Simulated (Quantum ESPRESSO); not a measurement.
## KCoF3: which magnetic order is lowest

Does KCoF3 prefer parallel or opposed moments, or none?

Method: PBE with U = 3.5 eV on Co d (ortho-atomic projectors); plane waves with GBRV 1.5 PBE potentials, no spin-orbit coupling, in Quantum ESPRESSO 7.5.

## 1. The structure

Symmetry: Pm-3m, No. 221, cubic system. The conventional cell has a = 4.071 Å, b = 4.071 Å, c = 4.071 Å, α = 90.00°, β = 90.00°, γ = 90.00°. Nearest to K lie 12 F at 2.88 Å. Nearest to Co lie 6 F at 2.04 Å. F has 2 Co at 2.04 Å and 4 K at 2.88 Å nearest. Farther neighbours and most contacts between anions are not listed.

Structure file:

```cif
data_structure
_symmetry_space_group_name_H-M 'P 1'
_symmetry_Int_Tables_number 1
_cell_length_a 4.0710
_cell_length_b 4.0710
_cell_length_c 4.0710
_cell_angle_alpha 90.000
_cell_angle_beta 90.000
_cell_angle_gamma 90.000
_cell_volume 67.47
loop_
_atom_site_label
_atom_site_type_symbol
_atom_site_fract_x
_atom_site_fract_y
_atom_site_fract_z
_atom_site_occupancy
K1 K 0.00000 0.00000 0.00000 1
Co2 Co 0.50000 0.50000 0.50000 1
F3 F 0.00000 0.50000 0.50000 1
F4 F 0.50000 0.00000 0.50000 1
F5 F 0.50000 0.50000 0.00000 1
```

The cell comes from the Crystallography Open Database.

## 2. Start 1: ferro +

The signs are those of the starting moments on the seeded atoms, the atoms that are given a moment.

Input file pw.in:

```
&CONTROL
  calculation = 'scf'
  prefix = 'pwscf'
  outdir = './tmp'
  pseudo_dir = './pseudo'
  disk_io = 'nowf'
/
&SYSTEM
  ibrav = 0
  celldm(1) = 8
  nat = 5
  ntyp = 3
  ecutwfc = 40
  ecutrho = 280
  nbnd = 34
  occupations = 'smearing'
  smearing = 'fd'
  degauss = 0.00367493
  nspin = 2
  starting_magnetization(1) = 0
  starting_magnetization(2) = 0.1765
  starting_magnetization(3) = 0
/
&ELECTRONS
  conv_thr = 1d-08
  electron_maxstep = 150
  mixing_beta = 0.3
/
ATOMIC_SPECIES
K      39.0983 k_pbe_v1.4.uspp.F.UPF
Co     58.9332 co_pbe_v1.2.uspp.F.UPF
F      18.9984 f_pbe_v1.4.uspp.F.UPF
CELL_PARAMETERS alat
   0.9616343816689    0.0000000000000    0.0000000000000
   0.0000000000000    0.9616343816689    0.0000000000000
   0.0000000000000    0.0000000000000    0.9616343816689
ATOMIC_POSITIONS crystal
K       0.0000000000    0.0000000000    0.0000000000
Co      0.5000000000    0.5000000000    0.5000000000
F       0.0000000000    0.5000000000    0.5000000000
F       0.5000000000    0.0000000000    0.5000000000
F       0.5000000000    0.5000000000    0.0000000000
K_POINTS automatic
6 6 6 0 0 0
HUBBARD {ortho-atomic}
U Co-3d 3.5000
```

Launch:

```sh
$ OMP_NUM_THREADS=1 mpirun -n 4 pw.x -nk 4 -in pw.in > pw.out
```

The program printed:

```text
Program PWSCF v.7.5 starts

     Message from routine setup:
     using ibrav=0 with symmetry is DISCOURAGED, use correct ibrav instead

     K-points division:     npool     =       4
     Subspace diagonalization in iterative solution of the eigenvalue problem:

     G-vector sticks info
     --------------------
     sticks:   dense  smooth     PW     G-vecs:    dense   smooth      PW
     Sum        1313     749    241                36041    15515    2721

     Using Slab Decomposition

     bravais-lattice index     =            0
     lattice parameter (alat)  =       8.0000  a.u.
     unit-cell volume          =     455.3024 (a.u.)^3
     number of atoms/cell      =            5
     number of atomic types    =            3
     number of electrons       =        47.00
     number of Kohn-Sham states=           34
     kinetic-energy cutoff     =      40.0000  Ry
     charge density cutoff     =     280.0000  Ry
     scf convergence threshold =      1.0E-08
     mixing beta               =       0.3000
     number of iterations used =            8  plain     mixing
     Exchange-correlation=  SLA  PW   PBX  PBC
                           (   1   4   3   4   0   0   0)
     Hubbard projectors: ortho-atomic
     Hubbard parameters of DFT+U (Dudarev formulation) in eV:
     U(Co-3d) =  3.5000

     Internal variables: lda_plus_u =T, lda_plus_u_kind = 0

     Internal variables: orbital_resolved =F, hub_pot_fix =F, apply_U = F

     celldm(1)=   8.000000  celldm(2)=   0.000000  celldm(3)=   0.000000
     celldm(4)=   0.000000  celldm(5)=   0.000000  celldm(6)=   0.000000

     crystal axes: (cart. coord. in units of alat)
               a(1) = (   0.961634   0.000000   0.000000 )
               a(2) = (   0.000000   0.961634   0.000000 )
               a(3) = (   0.000000   0.000000   0.961634 )

     reciprocal axes: (cart. coord. in units 2 pi/alat)
               b(1) = (  1.039896  0.000000  0.000000 )
               b(2) = (  0.000000  1.039896  0.000000 )
               b(3) = (  0.000000  0.000000  1.039896 )

     PseudoPot. # 1 for K  read from file:
     k_pbe_v1.4.uspp.F.UPF
     Pseudo is Ultrasoft + core correction, Zval =  9.0
     Generated by new atomic code, or converted to UPF format
     Using radial grid of  841 points,  6 beta functions with:
                l(1) =   0
                l(2) =   0
                l(3) =   1
                l(4) =   1
                l(5) =   2
                l(6) =   2
     Q(r) pseudized with  6 coefficients,  rinner =    1.500   1.500   1.500
                                                       1.500   1.500

     PseudoPot. # 2 for Co read from file:
     co_pbe_v1.2.uspp.F.UPF
     Pseudo is Ultrasoft + core correction, Zval = 17.0
     Generated by new atomic code, or converted to UPF format
     Using radial grid of  863 points,  6 beta functions with:
                l(1) =   0
                l(2) =   0
                l(3) =   1
                l(4) =   1
                l(5) =   2
                l(6) =   2
     Q(r) pseudized with  8 coefficients,  rinner =    1.200   1.200   1.200
                                                       1.200   1.200

     PseudoPot. # 3 for F  read from file:
     f_pbe_v1.4.uspp.F.UPF
     Pseudo is Ultrasoft, Zval =  7.0
     Generated by new atomic code, or converted to UPF format
     Using radial grid of  799 points,  4 beta functions with:
                l(1) =   0
                l(2) =   0
                l(3) =   1
                l(4) =   1
     Q(r) pseudized with  8 coefficients,  rinner =    0.950   0.950   0.950

     atomic species   valence    mass     pseudopotential
     K                 9.00    39.09830     K ( 1.00)
     Co               17.00    58.93320     Co( 1.00)
     F                 7.00    18.99840     F ( 1.00)

     Starting magnetic structure
     atomic species   magnetization
     K               0.000
     Co              0.176
     F               0.000

     48 Sym. Ops., with inversion, found

   Cartesian axes

     site n.     atom                  positions (alat units)
         1        K      tau(   1) = (   0.0000000   0.0000000   0.0000000  )
         2        Co     tau(   2) = (   0.4808172   0.4808172   0.4808172  )
         3        F      tau(   3) = (   0.0000000   0.4808172   0.4808172  )
         4        F      tau(   4) = (   0.4808172   0.0000000   0.4808172  )
         5        F      tau(   5) = (   0.4808172   0.4808172   0.0000000  )

     number of k points=    20  Fermi-Dirac smearing, width (Ry)=  0.0037
                       cart. coord. in units 2pi/alat
        k(    1) = (   0.0000000   0.0000000   0.0000000), wk =   0.0046296
        k(    2) = (   0.0000000   0.0000000   0.1733160), wk =   0.0277778
        k(    3) = (   0.0000000   0.0000000   0.3466321), wk =   0.0277778
        k(    4) = (   0.0000000   0.0000000  -0.5199481), wk =   0.0138889
        k(    5) = (   0.0000000   0.1733160   0.1733160), wk =   0.0555556
        [... 15 further k-points ...]

     Dense  grid:    36041 G-vectors     FFT dimensions: (  45,  45,  45)

     Smooth grid:    15515 G-vectors     FFT dimensions: (  32,  32,  32)

     Check: negative core charge=   -0.000017
     Generating pointlists ...
     new r_m :   0.2805 (alat units)  2.2439 (a.u.) for type    1
     new r_m :   0.1983 (alat units)  1.5867 (a.u.) for type    2
     new r_m :   0.1983 (alat units)  1.5867 (a.u.) for type    3

     Initial potential from superposition of free atoms

     starting charge      45.4966, renormalised to      47.0000

     STARTING HUBBARD OCCUPATIONS:

     =================== HUBBARD OCCUPATIONS ===================
     ------------------------ ATOM    2 ------------------------
     Tr[ns(  2)] (up, down, total) =   5.00000  2.00000  7.00000
     Atomic magnetic moment for atom   2 =   3.00000
     [... lines left out ...]
     Number of occupied Hubbard levels =    7.0000

     Atomic wfc used for Hubbard projectors are orthogonalized

     Starting wfcs are   33 randomized atomic wfcs +    1 random wfcs

     Self-consistent Calculation

     iteration #  1     ecut=    40.00 Ry     beta= 0.30
     Davidson diagonalization with overlap
     ethr =  1.00E-02,  avg # of iterations =  6.3

     =================== HUBBARD OCCUPATIONS ===================
     ------------------------ ATOM    2 ------------------------
     Tr[ns(  2)] (up, down, total) =   4.87560  1.08976  5.96537
     Atomic magnetic moment for atom   2 =   3.78584
     [... lines left out ...]
     Number of occupied Hubbard levels =    5.9654

     total energy              =    -500.49062407 Ry
     estimated scf accuracy    <       3.25287570 Ry

     total magnetization       =     3.93 Bohr mag/cell
     absolute magnetization    =     3.98 Bohr mag/cell

     iteration #  2     ecut=    40.00 Ry     beta= 0.30
     Davidson diagonalization with overlap
     ethr =  6.92E-03,  avg # of iterations =  2.4

     total energy              =    -501.44959891 Ry
     estimated scf accuracy    <       0.61448710 Ry

     total magnetization       =     3.00 Bohr mag/cell
     absolute magnetization    =     3.00 Bohr mag/cell

     iteration #  3     ecut=    40.00 Ry     beta= 0.30
     Davidson diagonalization with overlap
     ethr =  1.31E-03,  avg # of iterations =  2.0

     total energy              =    -501.52061554 Ry
     estimated scf accuracy    <       0.08008634 Ry

     total magnetization       =     3.00 Bohr mag/cell
     absolute magnetization    =     3.01 Bohr mag/cell

     [... further iterations left out ...]

     iteration #  9     ecut=    40.00 Ry     beta= 0.30
     Davidson diagonalization with overlap
     ethr =  2.51E-08,  avg # of iterations =  2.0

     total energy              =    -501.54356352 Ry
     estimated scf accuracy    <       0.00000469 Ry

     total magnetization       =     3.00 Bohr mag/cell
     absolute magnetization    =     3.03 Bohr mag/cell

     iteration # 10     ecut=    40.00 Ry     beta= 0.30
     Davidson diagonalization with overlap
     ethr =  9.98E-09,  avg # of iterations =  2.1

     total energy              =    -501.54356478 Ry
     estimated scf accuracy    <       0.00000006 Ry

     total magnetization       =     3.00 Bohr mag/cell
     absolute magnetization    =     3.03 Bohr mag/cell

     iteration # 11     ecut=    40.00 Ry     beta= 0.30
     Davidson diagonalization with overlap
     ethr =  1.30E-10,  avg # of iterations =  4.4

     total energy              =    -501.54356491 Ry
     estimated scf accuracy    <       0.00000006 Ry

     total magnetization       =     3.00 Bohr mag/cell
     absolute magnetization    =     3.03 Bohr mag/cell

     iteration # 12     ecut=    40.00 Ry     beta= 0.30
     Davidson diagonalization with overlap
     ethr =  1.23E-10,  avg # of iterations =  2.0

     Magnetic moment per site  (integrated on atomic sphere of radius R)
     atom   1 (R=0.280)  charge=  7.6601  magn= -0.0011
     atom   2 (R=0.198)  charge= 14.3777  magn=  2.6128
     atom   3 (R=0.198)  charge=  6.5814  magn=  0.0797
     atom   4 (R=0.198)  charge=  6.5814  magn=  0.0797
     atom   5 (R=0.198)  charge=  6.5814  magn=  0.0797

     End of self-consistent calculation

     =================== HUBBARD OCCUPATIONS ===================
     ------------------------ ATOM    2 ------------------------
     Tr[ns(  2)] (up, down, total) =   4.98953  2.26426  7.25379
     Atomic magnetic moment for atom   2 =   2.72527
     [... lines left out ...]
     Number of occupied Hubbard levels =    7.2538

     [... lines left out ...]
     the Fermi energy is     6.4940 ev

!    total energy              =    -501.54356499 Ry
     estimated scf accuracy    <          4.0E-10 Ry
     smearing contrib. (-TS)   =      -0.00301856 Ry
     internal energy E=F+TS    =    -501.54054643 Ry

     The total energy is F=E-TS. E is the sum of the following terms:
     one-electron contribution =    -343.05889884 Ry
     hartree contribution      =     193.80556173 Ry
     xc contribution           =     -70.02986527 Ry
     ewald contribution        =    -282.36112654 Ry
     Hubbard energy            =       0.10378250 Ry

     total magnetization       =     3.00 Bohr mag/cell
     absolute magnetization    =     3.03 Bohr mag/cell

     convergence has been achieved in  12 iterations

=------------------------------------------------------------------------------=
   JOB DONE.
=------------------------------------------------------------------------------=
```

The job ended after 12 s (4 MPI ranks of Intel Xeon Platinum 8488C (Sapphire Rapids), shared host; peak memory 0.47 GiB).

Spin moment in the atom's sphere by atom:

```
atom  spin moment in the atom's sphere (μB)
  K1                                   0.00
 Co2                                   2.61
  F3                                   0.08
  F4                                   0.08
  F5                                   0.08
```

Numbers from this step:

| Quantity | Value |
| --- | --- |
| smearing term TS | 0.04107 eV |
| magnetization | 3 μB |
| absolute magnetization | 3.026 μB |
| final state | ferromagnetic |

(Part 1 of 3 ends here.)

[Logs and program files are shortened in this print: banners, set-up blocks, solver, clock and traceback lines can be left out without a mark of their own.]

[Logs are printed without paths, hosts, clocks, repeated set-up lines and the standing remarks that a program may print on its own settings, such as how far it seeks lower states.]

[Hosts, paths, dates, database ids (printed as entryN), source tags and the programs' standing remarks are cut or masked in the printed files.]

[Where a cell is said to come from a database of computed structures, the database is the Materials Project.]
